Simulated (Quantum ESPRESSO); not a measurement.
# Grüneisen parameters and expansion of BeS (F-43m), part 2 of 8

Which modes of BeS drive its thermal expansion?

Experimental results on record:
- heat capacity C_P per formula unit 34.2 J/mol/K and bulk modulus 105 GPa near room temperature (given in “High-Throughput Prediction of Finite-Temperature Properties using the Quasi-Harmonic Approximation”, 2016, arXiv:1603.06924)

Quantum ESPRESSO 7.5; DFT LDA, scalar-relativistic, plane waves, PseudoDojo norm-conserving pseudopotentials.

So far. Step 2 (A first coarse run): The start is under -3.2 GPa at this level and looks like an insulator or semiconductor on this mesh.

The database entry behind the starting cell differs from later determinations by our own check (0.1 to 0.3 % short, probably kX units), so it need not match the best structure at ambient conditions.

## (3) Finding the static equilibrium

The vibrations must be taken about the equilibrium of this functional, not about the starting cell, so the structure is relaxed.

relax.in

```
 &control
    calculation='vc-relax',
    prefix='x',
    outdir='./tmp',
    pseudo_dir='./pseudo',
    tprnfor=.true.,
    tstress=.true.,
    forc_conv_thr=2.0d-05,
    etot_conv_thr=1.0d-07,
    nstep=40,
 /
 &system
    ibrav=0,
    nat=2,
    ntyp=2,
    ecutwfc=88.0,
    occupations='fixed',
    nbnd=7,
 /
 &electrons
    conv_thr=1.0d-11,
    mixing_beta=0.7,
    electron_maxstep=100,
 /
 &ions
 /
 &cell
    press_conv_thr=0.1,
 /
ATOMIC_SPECIES
 Be      9.0122  Be.upf
 S      32.0600  S.upf
CELL_PARAMETERS angstrom
     0.000000000    2.425000000    2.425000000
     2.425000000    0.000000000    2.425000000
     2.425000000    2.425000000    0.000000000
ATOMIC_POSITIONS crystal
 Be     0.000000000   0.000000000   0.000000000
 S      0.250000000   0.250000000   0.250000000
K_POINTS automatic
 8 8 8 0 0 0
```

Started as:

```sh
> OMP_NUM_THREADS=1 mpirun -n 8 pw.x -nk 8 -in relax.in > relax.out
```

The program printed:

```text
[banner, memory and clock lines left out]
Program PWSCF v.7.5

     Message from routine setup:
     using ibrav=0 with symmetry is DISCOURAGED, use correct ibrav instead

     G-vector sticks info

     bravais-lattice index     =            0
     lattice parameter (alat)  =       6.4808  a.u.
     unit-cell volume          =     192.4695 (a.u.)^3
     number of atoms/cell      =            2
     number of atomic types    =            2
     number of electrons       =        10.00
     number of Kohn-Sham states=            7
     kinetic-energy cutoff     =      88.0000  Ry
     charge density cutoff     =     352.0000  Ry
     scf convergence threshold =      1.0E-11
     mixing beta               =       0.7000
     number of iterations used =            8  plain     mixing
     energy convergence thresh.=      1.0E-07
     force convergence thresh. =      2.0E-05
     press convergence thresh. =      1.0E-01
     Exchange-correlation= SLA  PW   NOGX NOGC
                           (   1   4   0   0   0   0   0)
     nstep                     =           40

     celldm(1)=   6.480755  celldm(2)=   0.000000  celldm(3)=   0.000000
     celldm(4)=   0.000000  celldm(5)=   0.000000  celldm(6)=   0.000000

     crystal axes: (cart. coord. in units of alat)
               a(1) = (   0.000000   0.707107   0.707107 )
               a(2) = (   0.707107   0.000000   0.707107 )
               a(3) = (   0.707107   0.707107   0.000000 )

     reciprocal axes: (cart. coord. in units 2 pi/alat)
               b(1) = ( -0.707107  0.707107  0.707107 )
               b(2) = (  0.707107 -0.707107  0.707107 )
               b(3) = (  0.707107  0.707107 -0.707107 )

     PseudoPot. # 1 for Be read from file:
     ./pseudo/Be.upf
     Pseudo is Norm-conserving, Zval =  4.0
     Using radial grid of 1358 points,  4 beta functions with:
                l(1) =   0
                l(2) =   0
                l(3) =   1
                l(4) =   1

     PseudoPot. # 2 for S  read from file:
     ./pseudo/S.upf
     Pseudo is Norm-conserving + core correction, Zval =  6.0
     Using radial grid of 1132 points,  6 beta functions with:
                l(1) =   0
                l(2) =   0
                l(3) =   1
                l(4) =   1
                l(5) =   2
                l(6) =   2

     atomic species   valence    mass     pseudopotential
     Be                4.00     9.01220     Be( 1.00)
     S                 6.00    32.06000     S ( 1.00)

     24 Sym. Ops. (no inversion) found

   Cartesian axes

     site n.     atom                  positions (alat units)
         1        Be     tau(   1) = (   0.0000000   0.0000000   0.0000000  )
         2        S      tau(   2) = (   0.3535534   0.3535534   0.3535534  )

     number of k points=    29
                       cart. coord. in units 2pi/alat
        k(    1) = (   0.0000000   0.0000000   0.0000000), wk =   0.0039062
        k(    2) = (   0.0883883   0.0883883  -0.0883883), wk =   0.0312500
        k(    3) = (   0.1767767   0.1767767  -0.1767767), wk =   0.0312500
        k(    4) = (   0.2651650   0.2651650  -0.2651650), wk =   0.0312500
        k(    5) = (  -0.3535534  -0.3535534   0.3535534), wk =   0.0156250
        k(    6) = (   0.1767767   0.0000000   0.0000000), wk =   0.0234375
        k(    7) = (   0.2651650   0.0883883  -0.0883883), wk =   0.0937500
        k(    8) = (   0.3535534   0.1767767  -0.1767767), wk =   0.0937500
        k(    9) = (  -0.2651650  -0.4419417   0.4419417), wk =   0.0937500
        k(   10) = (  -0.1767767  -0.3535534   0.3535534), wk =   0.0937500
        k(   11) = (  -0.0883883  -0.2651650   0.2651650), wk =   0.0937500
        k(   12) = (   0.0000000  -0.1767767   0.1767767), wk =   0.0468750
        k(   13) = (   0.3535534   0.0000000   0.0000000), wk =   0.0234375
        k(   14) = (   0.4419417   0.0883883  -0.0883883), wk =   0.0937500
        k(   15) = (  -0.1767767  -0.5303301   0.5303301), wk =   0.0937500
        k(   16) = (  -0.0883883  -0.4419417   0.4419417), wk =   0.0937500
[...]
Dense  grid:    21595 G-vectors     FFT dimensions: (  40,  40,  40)

     Initial potential from superposition of free atoms

     starting charge       9.9998, renormalised to      10.0000
     Starting wfcs are    6 randomized atomic wfcs +    1 random wfcs

     per-process dynamical memory:    17.9 Mb

     Self-consistent Calculation

     iteration #  1     ecut=    88.00 Ry     beta= 0.70
     Davidson diagonalization with overlap
     ethr =  1.00E-02,  avg # of iterations =  5.7

     Threshold (ethr) on eigenvalues was too large:
     Diagonalizing with lowered threshold

     Davidson diagonalization with overlap
     ethr =  4.42E-04,  avg # of iterations =  2.9

     total energy              =     -49.93725638 Ry
     estimated scf accuracy    <       0.04561141 Ry

     iteration #  2     ecut=    88.00 Ry     beta= 0.70
     Davidson diagonalization with overlap
     ethr =  4.56E-04,  avg # of iterations =  2.0

     total energy              =     -49.94130210 Ry
     estimated scf accuracy    <       0.00238282 Ry

     iteration #  3     ecut=    88.00 Ry     beta= 0.70
     Davidson diagonalization with overlap
     ethr =  2.38E-05,  avg # of iterations =  4.5

     total energy              =     -49.94171842 Ry
     estimated scf accuracy    <       0.00017738 Ry

     iteration #  4     ecut=    88.00 Ry     beta= 0.70
     Davidson diagonalization with overlap
     ethr =  1.77E-06,  avg # of iterations =  4.9

     total energy              =     -49.94174266 Ry
     estimated scf accuracy    <       0.00000352 Ry

     iteration #  5     ecut=    88.00 Ry     beta= 0.70
     Davidson diagonalization with overlap
     ethr =  3.52E-08,  avg # of iterations =  2.6

     total energy              =     -49.94174349 Ry
     estimated scf accuracy    <       0.00000027 Ry

     iteration #  6     ecut=    88.00 Ry     beta= 0.70
     Davidson diagonalization with overlap
     ethr =  2.66E-09,  avg # of iterations =  2.3

     total energy              =     -49.94174357 Ry
     estimated scf accuracy    <       0.00000007 Ry

     iteration #  7     ecut=    88.00 Ry     beta= 0.70
     Davidson diagonalization with overlap
     ethr =  6.73E-10,  avg # of iterations =  2.0

     total energy              =     -49.94174358 Ry
     estimated scf accuracy    <          5.8E-10 Ry

     iteration #  8     ecut=    88.00 Ry     beta= 0.70
     Davidson diagonalization with overlap
     ethr =  5.82E-12,  avg # of iterations =  4.1

     total energy              =     -49.94174358 Ry
[...]
reciprocal axes: (cart. coord. in units 2 pi/alat)
               b(1) = ( -0.715106  0.715106  0.715106 )
               b(2) = (  0.715106 -0.715106  0.715106 )
               b(3) = (  0.715106  0.715106 -0.715106 )

     PseudoPot. # 1 for Be read from file:
     ./pseudo/Be.upf
     Pseudo is Norm-conserving, Zval =  4.0
     Using radial grid of 1358 points,  4 beta functions with:
                l(1) =   0
                l(2) =   0
                l(3) =   1
                l(4) =   1

     PseudoPot. # 2 for S  read from file:
     ./pseudo/S.upf
     Pseudo is Norm-conserving + core correction, Zval =  6.0
     Using radial grid of 1132 points,  6 beta functions with:
                l(1) =   0
                l(2) =   0
                l(3) =   1
                l(4) =   1
                l(5) =   2
                l(6) =   2

     atomic species   valence    mass     pseudopotential
     Be                4.00     9.01220     Be( 1.00)
     S                 6.00    32.06000     S ( 1.00)

     24 Sym. Ops. (no inversion) found

   Cartesian axes

     site n.     atom                  positions (alat units)
         1        Be     tau(   1) = (  -0.0000000  -0.0000000   0.0000000  )
         2        S      tau(   2) = (   0.3495987   0.3495987   0.3495987  )

     number of k points=    29
                       cart. coord. in units 2pi/alat
[...]
k(   22) = (   0.3575528   0.1787764   0.0000000), wk =   0.0937500
        k(   23) = (  -0.2681646  -0.4469410   0.6257174), wk =   0.1875000
        k(   24) = (  -0.1787764  -0.3575528   0.5363292), wk =   0.0937500
        k(   25) = (  -0.1787764  -0.5363292   0.7151057), wk =   0.0937500
        k(   26) = (  -0.0893882  -0.4469410   0.6257174), wk =   0.1875000
        k(   27) = (   0.0000000  -0.3575528   0.5363292), wk =   0.0937500
        k(   28) = (  -0.7151057   0.1787764  -0.0000000), wk =   0.0468750
        k(   29) = (  -0.7151057   0.3575528  -0.0000000), wk =   0.0234375

     Dense  grid:    20827 G-vectors     FFT dimensions: (  40,  40,  40)

     Initial potential from superposition of free atoms

     starting charge       9.9998, renormalised to      10.0000
     Starting wfcs are    6 randomized atomic wfcs +    1 random wfcs

     per-process dynamical memory:    18.0 Mb

     Self-consistent Calculation

[...]
total energy              =     -49.94244182 Ry
[...]
iteration #  4     ecut=    88.00 Ry     beta= 0.70
     Davidson diagonalization with overlap
     ethr =  1.19E-06,  avg # of iterations =  3.0

     total energy              =     -49.94246197 Ry
     estimated scf accuracy    <       0.00000381 Ry

     iteration #  5     ecut=    88.00 Ry     beta= 0.70
     Davidson diagonalization with overlap
     ethr =  3.81E-08,  avg # of iterations =  2.6

     total energy              =     -49.94246270 Ry
     estimated scf accuracy    <       0.00000014 Ry

     iteration #  6     ecut=    88.00 Ry     beta= 0.70
     Davidson diagonalization with overlap
     ethr =  1.41E-09,  avg # of iterations =  3.1

     total energy              =     -49.94246277 Ry
     estimated scf accuracy    <       0.00000002 Ry

     iteration #  7     ecut=    88.00 Ry     beta= 0.70
     Davidson diagonalization with overlap
     ethr =  2.06E-10,  avg # of iterations =  2.0

     total energy              =     -49.94246277 Ry
     estimated scf accuracy    <          7.8E-10 Ry

     iteration #  8     ecut=    88.00 Ry     beta= 0.70
     Davidson diagonalization with overlap
     ethr =  7.81E-12,  avg # of iterations =  2.8

     total energy              =     -49.94246277 Ry
     estimated scf accuracy    <          6.0E-12 Ry

     iteration #  9     ecut=    88.00 Ry     beta= 0.70
     Davidson diagonalization with overlap
     ethr =  1.00E-13,  avg # of iterations =  3.6

     total energy              =     -49.94246277 Ry
     estimated scf accuracy    <          1.7E-12 Ry

     iteration # 10     ecut=    88.00 Ry     beta= 0.70
     Davidson diagonalization with overlap
     ethr =  1.00E-13,  avg # of iterations =  2.0

     total energy              =     -49.94246277 Ry
     estimated scf accuracy    <          3.2E-12 Ry

     iteration # 11     ecut=    88.00 Ry     beta= 0.70
     Davidson diagonalization with overlap
     ethr =  1.00E-13,  avg # of iterations =  1.1

     End of self-consistent calculation

          k = 0.0000 0.0000 0.0000 (  2637 PWs)   bands (ev):

[...]
k = 0.1788 0.1788-0.1788 (  2596 PWs)   bands (ev):

[...]
k = 0.2682 0.2682-0.2682 (  2590 PWs)   bands (ev):

[...]
k = 0.1788 0.0000-0.0000 (  2633 PWs)   bands (ev):

[...]
k = 0.2682 0.0894-0.0894 (  2604 PWs)   bands (ev):

[...]
k = 0.3576 0.1788-0.1788 (  2576 PWs)   bands (ev):

[...]
k = 0.0000-0.1788 0.1788 (  2605 PWs)   bands (ev):

[...]
k = 0.3576 0.0000-0.0000 (  2610 PWs)   bands (ev):

[...]
k = 0.4469 0.0894-0.0894 (  2590 PWs)   bands (ev):

[...]
k =-0.0894-0.4469 0.4469 (  2588 PWs)   bands (ev):

[...]
k = 0.0000-0.3576 0.3576 (  2582 PWs)   bands (ev):

[...]
k = 0.5363 0.0000-0.0000 (  2594 PWs)   bands (ev):

[...]
k =-0.0894-0.6257 0.6257 (  2591 PWs)   bands (ev):

[...]
k =-0.0000-0.5363 0.5363 (  2586 PWs)   bands (ev):

[...]
k =-0.7151-0.0000 0.0000 (  2586 PWs)   bands (ev):

[...]
k = 0.3576 0.1788 0.0000 (  2601 PWs)   bands (ev):

   -91.5170  -7.0141   2.0796   3.4866   4.5702  11.1262  12.9382

          k =-0.2682-0.4469 0.6257 (  2598 PWs)   bands (ev):

   -91.5170  -6.4268   0.8494   2.9424   4.0664  11.5978  12.4685

          k =-0.1788-0.3576 0.5363 (  2600 PWs)   bands (ev):

   -91.5170  -6.1267   0.2555   2.8534   3.8030  11.6567  12.2896

          k =-0.1788-0.5363 0.7151 (  2596 PWs)   bands (ev):

   -91.5170  -6.2170   1.1404   2.7213   3.1935  10.2956  11.9031

          k =-0.0894-0.4469 0.6257 (  2592 PWs)   bands (ev):

   -91.5170  -5.8992   0.9019   1.9292   2.9964  10.9373  13.2253

          k = 0.0000-0.3576 0.5363 (  2597 PWs)   bands (ev):

   -91.5170  -6.0032   0.9555   1.7790   3.4140  11.5463  13.2364

          k =-0.7151 0.1788-0.0000 (  2590 PWs)   bands (ev):

   -91.5170  -5.8122   0.7998   2.4607   2.5387   9.8879  11.5792

          k =-0.7151 0.3576-0.0000 (  2580 PWs)   bands (ev):

   -91.5170  -5.7795   1.3880   1.6482   2.1856  12.0847  13.6315

     highest occupied, lowest unoccupied level (ev):     5.7563    8.5869

!    total energy              =     -49.94246277 Ry
     estimated scf accuracy    <          4.7E-14 Ry

     The total energy is the sum of the following terms:
     one-electron contribution =     -15.75384958 Ry
     hartree contribution      =       7.43164385 Ry
     xc contribution           =     -11.06565828 Ry
     ewald contribution        =     -30.55459877 Ry

     convergence has been achieved in  11 iterations

     Forces acting on atoms (cartesian axes, Ry/au):

     atom    1 type  1   force =    -0.00000000    0.00000000    0.00000000
     atom    2 type  2   force =     0.00000000   -0.00000000    0.00000000

     Total force =     0.000000     Total SCF correction =     0.000000

     Computing stress (Cartesian axis) and pressure

          total   stress  (Ry/bohr**3)                   (kbar)     P=       -0.08
  -0.00000058  -0.00000000  -0.00000000           -0.08       -0.00       -0.00
  -0.00000000  -0.00000058   0.00000000           -0.00       -0.08        0.00
   0.00000000   0.00000000  -0.00000058            0.00        0.00       -0.08

     XML data file, charge density, pseudopotentials, collected wavefunctions
```

Elapsed: 8.6 s, on 8 MPI ranks of Arm Neoverse V1, shared host; 68 s of CPU time.

The steps of the relaxation:

```tsv
step	energy less that of the first step (eV)	largest force (eV/Å)	volume (Å³)
1	0.0000	0.0000	28.52
2	-0.0073	0.0000	28.05
3	-0.0098	0.0000	27.55
4	-0.0098	0.0000	27.57
5	-0.0098	0.0000	27.57
6	-0.0098	0.0000	27.57
```

```tsv
conventional cell, symmetrised	before	after	change
a (Å)	4.850	4.796	-1.1 %
b (Å)	4.850	4.796	-1.1 %
c (Å)	4.850	4.796	-1.1 %
volume (Å³/atom)	14.26	13.79	-3.3 %
```

Final coordinates:

```cif
data_structure
_symmetry_space_group_name_H-M 'P 1'
_symmetry_Int_Tables_number 1
_cell_length_a 3.3911
_cell_length_b 3.3911
_cell_length_c 3.3911
_cell_angle_alpha 60.000
_cell_angle_beta 60.000
_cell_angle_gamma 60.000
_cell_volume 27.57
loop_
_atom_site_label
_atom_site_type_symbol
_atom_site_fract_x
_atom_site_fract_y
_atom_site_fract_z
_atom_site_occupancy
Be1 Be 0.00000 0.00000 0.00000 1
S2 S 0.25000 0.25000 0.25000 1
```

Numbers from this step:

| Property | Result |
| --- | --- |
| volume per atom | 13.79 Å³ |
| pressure | -0.008 GPa |
| gap on the k-mesh | 2.831 eV |

After the last step pw.x solved the final cell once more on a basis chosen for it, which moves the energy without moving the atoms.

(Part 2 of 8 ends here.)

[Logs are printed without paths, hosts, clocks, repeated set-up lines and the standing remarks that a program may print on its own settings, such as how far it seeks lower states.]

[Hosts, paths, dates, database ids (printed as entryN), source tags and the programs' standing remarks are cut or masked in the printed files.]

[A step with changed settings may run another functional than the one named; its input shows which.]

[Of the runs on displaced cells, only some may be shown.]
